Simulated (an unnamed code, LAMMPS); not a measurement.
# Amorphous 68SiO2-28Y2O3-4Na2O (mol %) (89 atoms): cost and accuracy of settings

Aim: see how far forces, energy, pressure and gap of amorphous 68SiO2-28Y2O3-4Na2O (mol %) (89 atoms) move when the settings change, and what each change costs. A setting counts as converged where the r.m.s. difference of forces stays under 1 % of the r.m.s. force.

Calculated with the unnamed code; Kohn-Sham DFT, PBE, PAW (set soft_2), plane waves.

Report form: the programs' logs are mostly left out.

### Step 1. Set-up

The cell holds 89 atoms: 17 Si, 14 Y, 2 Na and 56 O. Cell: a = 10.870 Å, b = 10.870 Å, c = 10.870 Å, α = 90.0°, β = 90.0°, γ = 90.0°. 89 atoms (17 Si, 14 Er, 2 Na, 56 O) placed at random at 4.73 g/cm³, melted at 5000 K for 10 ps at fixed volume with the Morse and Coulomb pair potential with partial charges (Pedone, Malavasi, Menziani, Cormack and Segre, J. Phys. Chem. B 110, 11780 (2006)). Quenched from 5000 K to 300 K at 10 K/ps and fixed volume, held 10 ps at zero pressure, then minimised at fixed cell. Then Er was replaced by Y and the cell scaled by 1.01 (the potential has no terms for the new elements, so the cell is a start for a DFT relaxation).

Limits known from the start: The quench rate of 10 K/ps far exceeds what a furnace or splat quench reaches, so expect more defects and frozen-in strain than in a real sample. The starting topology of bonds comes from the classical model, and needn't be the one that DFT or experiment would give. Only the Γ point is sampled in the main run, in a cell whose shortest periodic width is 11 Å.

### Step 2. The classical run that made the cell

A classical potential supplies the starting structure, since it reaches far longer times than DFT.

This step: classical MD, Morse and Coulomb pair potential with partial charges (Pedone, Malavasi, Menziani, Cormack and Segre, J. Phys. Chem. B 110, 11780 (2006)) (LAMMPS 22 Jul 2025 - Update 4).

Contents of in.lmp:

```
# melt-quench of Si17Er14Na2O56
units metal
atom_style charge
boundary p p p
region box block 0 10.9675 0 10.9675 0 10.9675
create_box 4 box
mass 1 28.0850   # Si
mass 2 167.2590   # Er
mass 3 22.9898   # Na
mass 4 15.9990   # O
create_atoms 1 random 17 418225 NULL overlap 1.5 maxtry 2000
create_atoms 2 random 14 418232 NULL overlap 1.5 maxtry 2000
create_atoms 3 random 2 418239 NULL overlap 1.5 maxtry 2000
create_atoms 4 random 56 418246 NULL overlap 1.5 maxtry 2000
pair_style hybrid/overlay pedone 5.5 coul/long 8.0
pair_coeff * * coul/long
pair_coeff 1 4 pedone 0.340554 2.006700 2.100000 1   # Si-O
pair_coeff 2 4 pedone 0.040448 2.294078 2.837722 3   # Er-O
pair_coeff 3 4 pedone 0.023363 1.763867 3.006315 5   # Na-O
pair_coeff 4 4 pedone 0.042395 1.379316 3.618701 22   # O-O
set type 1 charge 2.4
set type 2 charge 1.8
set type 3 charge 0.6
set type 4 charge -1.2
kspace_style pppm 1.0e-4
neigh_modify delay 0 every 1 check yes
thermo_style custom step time temp pe press density
thermo_modify norm yes
timestep 0.002
thermo 100
min_style cg
minimize 1e-4 1e-4 200 2000
reset_timestep 0
velocity all create 5000 418226 mom yes dist gaussian
# [... 14 lines left out ...]
thermo 1666
fix md all npt temp 300 300 0.2 iso 0 0 2
run 5000 post no
unfix md
thermo 100
min_style cg
minimize 0 1e-3 2000 20000
write_dump all custom glass.dump id type xs ys zs modify sort id
```

Command:

```sh
lmp -in in.lmp -log none -nocite
```

### Step 3. Plane-wave single point

The first run fixes the reference, at a cutoff of 420 eV.

Contents of input.yaml:

```yaml
crystal:
  lattice:
    - [10.87009, 0.0, 0.0]
    - [0.0, 10.87009, 0.0]
    - [0.0, 0.0, 10.87009]
  atoms:
    - { symbol: Si, position: [0.75823, 0.61298, 0.96035] }
    - { symbol: Si, position: [0.30443, 0.65626, 0.13427] }
    - { symbol: Si, position: [0.62084, 0.86062, 0.59489] }
    - { symbol: Si, position: [0.88222, 0.24818, 0.53408] }
    [... 79 atom lines left out ...]
    - { symbol: O, position: [0.67332, 0.7365, 0.97589] }
    - { symbol: O, position: [0.29828, 0.35082, 0.94027] }
    - { symbol: O, position: [0.05299, 0.96942, 0.41346] }
    - { symbol: O, position: [0.17026, 0.42023, 0.49863] }
    - { symbol: O, position: [0.60831, 0.14581, 0.24633] }
    - { symbol: O, position: [0.73883, 0.79155, 0.65406] }
kpoints:
  mp_grid: { grid: [1, 1, 1] }
hamiltonian:
  xc: pbe
scf:
  occupations: { method: fixed }
output:
  forces: true
  stress: true
  populations: true
  dos:
    method: { smearing: { sigma: 0.15 } }
    de: 0.1
    projected: { site_lists: { Na: [Na], O: [O], Si: [Si], "Y": ["Y"] } }
  eigenvalues: true
  write_density: true
  write_potential: true
  volumetric_format: npy
```

Command:

```sh
dft run input.yaml --threads 4 --pin off --max-ram 15872MiB --backend cpu --events-out ev --progress --plain --runs-dir out
```

Elapsed: 22 s, on 4 threads of Arm Neoverse V2, shared host; peak memory 1.7 GiB.

Numbers from this run:

- free energy: -99565.1054 eV
- free energy per atom: -1118.7090 eV/atom
- SCF cycles: 10
- pressure: -0.1706 GPa
- r.m.s. force component: 0.7422 eV/Å
- longest force: 2.436 eV/Å
- Fermi energy: 5.417 eV
- gap (highest filled to lowest empty level): 3.335 eV
- spilling of the projection: 0.008481

The r.m.s. force component of 0.74 eV/Å and the pressure of -0.17 GPa set the scale for the differences below.

### Step 4. Cutoff 200 eV

A lower cutoff means fewer plane waves; the question is what that does to the forces. It goes from 420 to 200 eV.

Changes to input.yaml since step 3:

```diff
@@ -22,4 +22,3 @@
   eigenvalues: true
-  write_density: true
-  write_potential: true
-  volumetric_format: npy
+basis:
+  ecutwfc: "200 eV"
```

The job ended after 10 s (4 threads; peak memory 0.78 GiB).

The program notes that the cutoff lies under the one recommended for these potentials.

Forces differ from the reference by 346 meV/Å r.m.s., 47 % of their size, far over a tolerance of 1 %; the energy by +4223 meV/atom, the pressure by -0.024 GPa and the gap by -0.20 eV. The setting is coarser than the default on purpose.

### Step 5. Support functions high

With localised support functions most steps grow linearly with size, though the diagonalisation grows faster unless the density matrix is cut; this run measures error and cost at this size. Besides, the program derives a nominal cutoff of 631 eV for this run, against the reference's 420.

This step: Kohn-Sham DFT, PBE, PAW (set soft_2), localised support functions (high) (unnamed code).

Changes to input.yaml since step 4:

```diff
@@ -13,2 +13,4 @@
   occupations: { method: fixed }
+  eigensolver: { kind: { support_functions: { accuracy: high } } }
+  max_iter: 150
 output:
@@ -22,3 +24 @@
   eigenvalues: true
-basis:
-  ecutwfc: "200 eV"
```

It took 17 min on 4 threads; peak memory 12 GiB.

The program notes that the band table was not solved further than the SCF left it and it switched symmetry off.

Keys that differ from the reference: support_functions.accuracy = "high" and scf.max_iter = 150.

Forces differ from the reference by 0.42 meV/Å r.m.s., 0.057 % of their size, well within a tolerance of 1 %; the energy by -4.7 meV/atom. It took 17 min and 21 cycles; the reference's time can't be set against it, since the two runs asked for unlike analyses.

### Step 6. Functional LDA

LDA has no gradient correction and tends to overbind.

This step: Kohn-Sham DFT, LDA, PAW (set soft_2), plane waves (unnamed code).

input.yaml, the sections that differ from step 5:

```yaml
hamiltonian:
  xc: lda
scf:
  occupations: { method: fixed }
output:
  forces: true
  stress: true
  populations: true
  dos:
    method: { smearing: { sigma: 0.08 } }
    de: 0.1
    projected: { site_lists: { Na: [Na], O: [O], Si: [Si], "Y": ["Y"] } }
  eigenvalues: true
# crystal, kpoints: as in step 5
```

The job ended after 19 s (4 threads; peak memory 1.6 GiB).

Forces differ from the reference by 137 meV/Å r.m.s., 18 % of their size; the pressure by -7.2 GPa and the gap by -0.15 eV.

### Step 7. K-mesh 2×2×2

Large cells are often run on few k-points; this run checks whether the reference had enough.

This step: Kohn-Sham DFT, PBE, PAW (set soft_2), plane waves (unnamed code).

input.yaml, the sections that differ from step 6:

```yaml
kpoints:
  mp_grid: { grid: [2, 2, 2] }
hamiltonian:
  xc: pbe
output:
  forces: true
  stress: true
  populations: true
  dos:
    method: { smearing: { sigma: 0.15 } }
    de: 0.1
    projected: { site_lists: { Na: [Na], O: [O], Si: [Si], "Y": ["Y"] } }
  eigenvalues: true
# crystal, scf: as in step 6
```

Wall time 3.2 min (4 threads); peak memory 9.3 GiB; 13 min of CPU time.

Forces differ from the reference by 5.3 meV/Å r.m.s., 0.72 % of their size, within a tolerance of 1 %; the energy by -0.68 meV/atom. It took 3.2 min and 10 cycles; the reference's time can't be set against it, since the two runs asked for unlike analyses.

### Step 8. Accuracy high

The program's preset is set to high. The cutoff stays at 420 eV, so this doesn't test the plane-wave basis.

input.yaml, the sections that differ from step 7:

```yaml
kpoints:
  mp_grid: { grid: [1, 1, 1] }
output:
  forces: true
  stress: true
  populations: true
  dos:
    method: { smearing: { sigma: 0.1 } }
    de: 0.1
    projected: { site_lists: { Na: [Na], O: [O], Si: [Si], "Y": ["Y"] } }
  eigenvalues: true
accuracy: high
# crystal, hamiltonian, scf: as in step 7
```

The job ended after 24 s (4 threads; peak memory 1.9 GiB; 91 s of CPU time).

Forces differ from the reference by 0.008 meV/Å r.m.s., 0.0011 % of their size, well within a tolerance of 1 %.

### Step 9. Cutoff 300 eV

A lower cutoff means fewer plane waves; the question is what that does to the forces. It goes from 420 to 300 eV.

Changes to input.yaml since step 8:

```diff
@@ -18,3 +18,3 @@
   dos:
-    method: { smearing: { sigma: 0.1 } }
+    method: { smearing: { sigma: 0.15 } }
     de: 0.1
@@ -22,2 +22,3 @@
   eigenvalues: true
-accuracy: high
+basis:
+  ecutwfc: "300 eV"
```

Elapsed: 13 s, on 4 threads; peak memory 1.1 GiB; 50 s of CPU time.

Forces differ from the reference by 15 meV/Å r.m.s., 2.0 % of their size, over a tolerance of 1 %; the energy by +279 meV/atom, the pressure by +0.039 GPa and the gap by -0.016 eV. The setting is coarser than the default on purpose.

### Step 10. A run with a doubtful setting

The input is spoilt on purpose; the run shows how that looks.

This step: Kohn-Sham DFT, PBE, PAW (set soft_2), localised support functions (medium) (unnamed code).

input.yaml, the sections that differ from step 9:

```yaml
scf:
  occupations: { method: fixed }
  eigensolver: { kind: { support_functions: { accuracy: medium, radius: 1.5 } } }
  max_iter: 75
output:
  forces: true
# crystal, kpoints, hamiltonian: as in step 9
# basis: removed
```

Run time: 5.7 s. Hardware: 4 threads; peak memory 0.34 GiB.

The program refuses radii under 3.55 Å for these atoms at this level.

### Step 11. Cost against change

Differences are against the plane-wave reference (Kohn-Sham DFT, PBE, PAW (set soft_2), plane waves), whose r.m.s. force component is 0.742 eV/Å. Energies are set beside the reference only for runs with its functional, potentials and electron count. The program adds a Pulay correction for the finite basis to its stress, so pressure follows the cutoff otherwise than in a code without one. Times are for 4 threads of Arm Neoverse V2, shared host. The reference's time includes grids, which some other runs skip.

```tsv
run	Δ force, r.m.s. (meV/Å)	share of r.m.s. force (%)	Δ energy (meV/atom)	Δ pressure (GPa)	Δ gap (eV)	cycles	time	host memory (GiB)
reference	-	-	-	-	-	10	22 s	1.7
cutoff 200 eV	346	46.6	4223	-0.0242	-0.200	11	10 s	0.78
support functions high	0.424	0.0571	-4.65	-0.0048	4.0e-4	21	17 min	12
functional LDA	137	18.5	-	-7.17	-0.147	11	19 s	1.6
k-mesh 2×2×2	5.32	0.717	-0.684	-0.0021	-8.0e-4	10	3.2 min	9.3
accuracy high	0.008	0.0011	0	0	0	12	24 s	1.9
cutoff 300 eV	14.6	1.97	279	0.039	-0.0162	10	13 s	1.1
```

### Step 12. The reference in detail

With the settings judged, the reference run is read for its physics.

Neighbours are counted within 2.08 Å (O-Si), 3.00 Å (O-Y), 2.71 Å (O-Na).

Length of the force by element and coordination:

```tsv
element	coordination	atoms	mean length of the force (eV/Å)	spread	least	most
Na	all	2	0.341	0.0128	0.328	0.354
Na	3	1	0.354	0	0.354	0.354
Na	4	1	0.328	0	0.328	0.328
O	all	56	1.15	0.471	0.208	2.16
O	2	19	1.02	0.502	0.208	1.76
O	3	29	1.29	0.443	0.539	2.16
O	4	8	0.970	0.310	0.279	1.32
Si	all	17	1.34	0.583	0.273	2.44
Y	all	14	1.21	0.463	0.667	2.07
Y	5	4	1.21	0.157	1.04	1.40
Y	6	8	1.32	0.547	0.667	2.07
Y	7	2	0.765	0.0679	0.697	0.833
```

Löwdin charges by element and coordination (they lack the spilled electrons, 0.055 e an atom on average):

```tsv
element	coordination	atoms	mean charge (e)	spread	least	most
Na	all	2	0.790	0.0217	0.768	0.811
Na	3	1	0.811	0	0.811	0.811
Na	4	1	0.768	0	0.768	0.768
O	all	56	-0.781	0.0265	-0.842	-0.692
O	2	19	-0.797	0.0113	-0.819	-0.779
O	3	29	-0.775	0.0253	-0.842	-0.708
O	4	8	-0.762	0.0347	-0.809	-0.692
Si	all	17	1.70	0.0353	1.62	1.75
Y	all	14	1.30	0.0663	1.21	1.40
Y	5	4	1.29	0.0614	1.21	1.38
Y	6	8	1.29	0.0666	1.22	1.40
Y	7	2	1.34	0.0581	1.28	1.40
```

Density of states as counts of states in windows of 1 eV (from the Fermi level), total and the larger projections:

```tsv
from (eV)	to (eV)	total	O p	Y d	Si p
-14	-10	0.0	0.0	0.0	0.0
-10	-9	4.2	2.7	0.0	0.2
-9	-8	7.7	5.2	0.1	0.5
-8	-7	8.3	5.8	0.1	0.9
-7	-6	17.7	12.6	0.5	2.0
-6	-5	23.5	17.4	1.4	2.6
-5	-4	47.9	37.0	2.9	4.8
-4	-3	60.3	51.2	3.8	2.0
-3	-2	71.0	63.5	3.8	1.2
-2	-1	67.1	61.8	2.9	0.7
-1	0	27.3	25.6	0.9	0.2
0	1	0.9	0.8	0.1	0.0
1	3	0.0	0.0	0.0	0.0
3	4	8.0	0.5	5.4	0.1
4	5	32.3	2.7	25.3	0.7
```

With fixed occupations the program's Fermi level is the highest filled level; weight inside the gap is the broadening of levels at its edges.

Between -26 and -14 eV lie 208 more states.

The stored curve holds about 544 of the 576 electrons; the rest, give or take the few that broadening carries across the Fermi level, lie in deeper levels below its range.

The levels nearest the highest filled one (over half full), pooled over k-points and spins:

```tsv
level less the highest filled one (eV)	occupation
-0.642	2
-0.558	2
-0.534	2
-0.494	2
-0.384	2
0	2
3.33	0
3.61	0
3.79	0
3.91	0
4.14	0
4.18	0
```

Valence density in the ac plane at fractional y = 0.132, with atoms of Si and Y and O within 0.2 Å of it. It is the smooth field of the valence electrons, not physical close to the nuclei.

Ten steps, logarithmic in the rise over the least value, from '0' (0.0 e/Å³) to '9' (6.2 e/Å³), each cell a mean:
```
3233321000000012333333555433455
1223321001111113455423454321122
1111110011222123445422333211111
0000000012343322233444432100000
0000000012344421113577742000000
0000000001244421113699963100000
0000000000122222223689863100000
1000011100011345443466532000111
4211233321012468764334321112455
6423467642112478864223332124798
7433589853111356554334443235899
5323578752100122222233432224677
2212344431100000001112221112343
1000111110011110000000100000111
0000000000122221111100000000000
0000000001233333233321000000000
0111110001234433456753100011111
1234431001234323579985200122221
2357753112345433579974200123321
2467763223577643346643100112222
4345543224688642112221000013555
6433221123566531000000011136788
7422111111233210000011223236888
6422221000111001111122444435788
```
Columns run along a (10.9 Å), rows up along c (10.9 Å). Atoms in or near the plane, at fractional coordinates: Si at (0.67, 0.90), Si at (0.64, 0.60), Si at (0.46, 0.27), Y at (0.95, 0.06), O at (0.69, 0.75), O at (0.95, 0.56), O at (0.61, 0.25).

Electrostatic potential energy in the ac plane at fractional y = 0.132, with atoms of Si and Y and O within 0.2 Å of it. With pseudopotentials it is smooth inside the atoms' cores, unlike the true potential.

Ten even steps from '_' (-43 eV) to '@' (12 eV), each cell a mean:
```
##%%@@@@@@@@@@@@@@@@@@@@@@@@@@@@@@@@%%##++==**##%%%%%%##**++++
@@@@@@@@@@@@@@@@@@@@@@@@@@@@@@@@@@%%##--____..**%%@@@@@@%%%%%%
@@@@@@@@@@@@@@@@@@@@@@@@@@@@@@@@@@%%**::______++%%@@@@@@@@@@@@
@@@@@@@@@@@@@@@@@@@@%%%%##%%%%@@@@@@%%++::::==##%%@@@@@@@@@@@@
@@@@@@@@@@@@@@@@@@@@%%##****##%%@@@@@@%%++==**%%@@@@@@@@@@@@@@
@@@@@@@@@@@@@@@@@@@@%%##****##%%@@@@@@##::__::##@@@@@@@@@@@@@@
@@@@@@@@@@@@@@@@@@@@%%%%##%%%%@@@@@@@@##::__::%%@@@@@@@@@@@@@@
@@@@@@@@@@@@@@@@@@@@@@%%%%@@@@%%%%%%##**++++##@@@@@@@@@@@@@@@@
@@@@@@@@@@@@@@@@@@@@@@@@@@@@**==++##--____::##%%@@@@@@@@@@%%%%
**%%%%@@@@##**##@@@@@@@@@@@@++----**..______**%%@@@@@@@@++::::
++%%%%%%%%==::==%%@@@@@@@@@@@@##%%##==....--##%%@@@@@@%%--____
%%@@%%@@@@**==**%%@@@@@@@@@@@@@@@@@@%%######%%@@@@@@@@%%##++++
@@@@@@@@@@@@@@@@@@@@@@@@@@@@@@@@@@@@@@@@@@@@@@@@@@@@@@@@@@@@@@
@@@@@@@@@@@@@@@@@@@@@@@@@@@@@@@@@@@@@@@@@@@@@@@@@@@@@@@@@@@@@@
@@@@@@@@@@@@@@@@@@@@@@@@@@@@@@@@@@@@@@@@@@@@@@@@@@@@@@@@@@@@@@
@@@@@@@@@@@@@@@@@@@@@@@@%%##****%%@@@@@@@@@@@@@@@@@@@@@@@@@@@@
@@@@@@@@@@@@@@@@@@@@@@%%**::__..++##****%%@@@@@@@@@@@@@@@@@@@@
@@@@@@@@@@@@@@@@@@@@@@%%++______--==....==@@@@@@@@@@@@@@@@@@@@
@@@@%%****%%@@@@@@@@@@%%**--..::++++::..++@@@@@@@@@@@@@@@@@@@@
%%@@##====%%@@@@%%%%%%**++**####%%@@%%##@@@@@@@@@@@@@@@@%%%%%%
##%%%%%%%%@@%%%%%%%%##----**@@@@@@@@@@@@@@@@@@@@@@@@%%##++==++
--##%%@@@@@@%%%%%%%%%%##**%%@@@@@@@@@@@@@@@@@@@@@@%%##==..____
..**%%@@@@@@%%%%%%%%@@@@@@@@@@@@@@@@@@@@@@@@@@@@@@%%##::______
--##%%@@@@@@@@@@%%@@@@@@@@@@@@@@@@@@@@@@%%%%%%%%%%%%%%==..____
```
Columns run along a (10.9 Å; values clipped at the 3rd and 97th percentile), rows up along c (10.9 Å). Atoms in or near the plane, at fractional coordinates: Si at (0.67, 0.90), Si at (0.64, 0.60), Si at (0.46, 0.27), Y at (0.95, 0.06), O at (0.69, 0.75), O at (0.95, 0.56), O at (0.61, 0.25).

Mean Löwdin charges: Na +0.79, O -0.78, Si +1.70, Y +1.30 e (they miss 0.85 % of the electrons, so they add up to more than the cell's charge). The largest share in the top eV of filled states is O p (95 % of the projected weight), and in the lowest eV of empty states Y d (75 % of the projected weight).

(Continued in part 2 of 2.)

[Logs are printed without paths, hosts, clocks, repeated set-up lines and the standing remarks that a program may print on its own settings, such as how far it seeks lower states.]

[Hosts, paths, dates, database ids (printed as entryN), source tags and the programs' standing remarks are cut or masked in the printed files.]
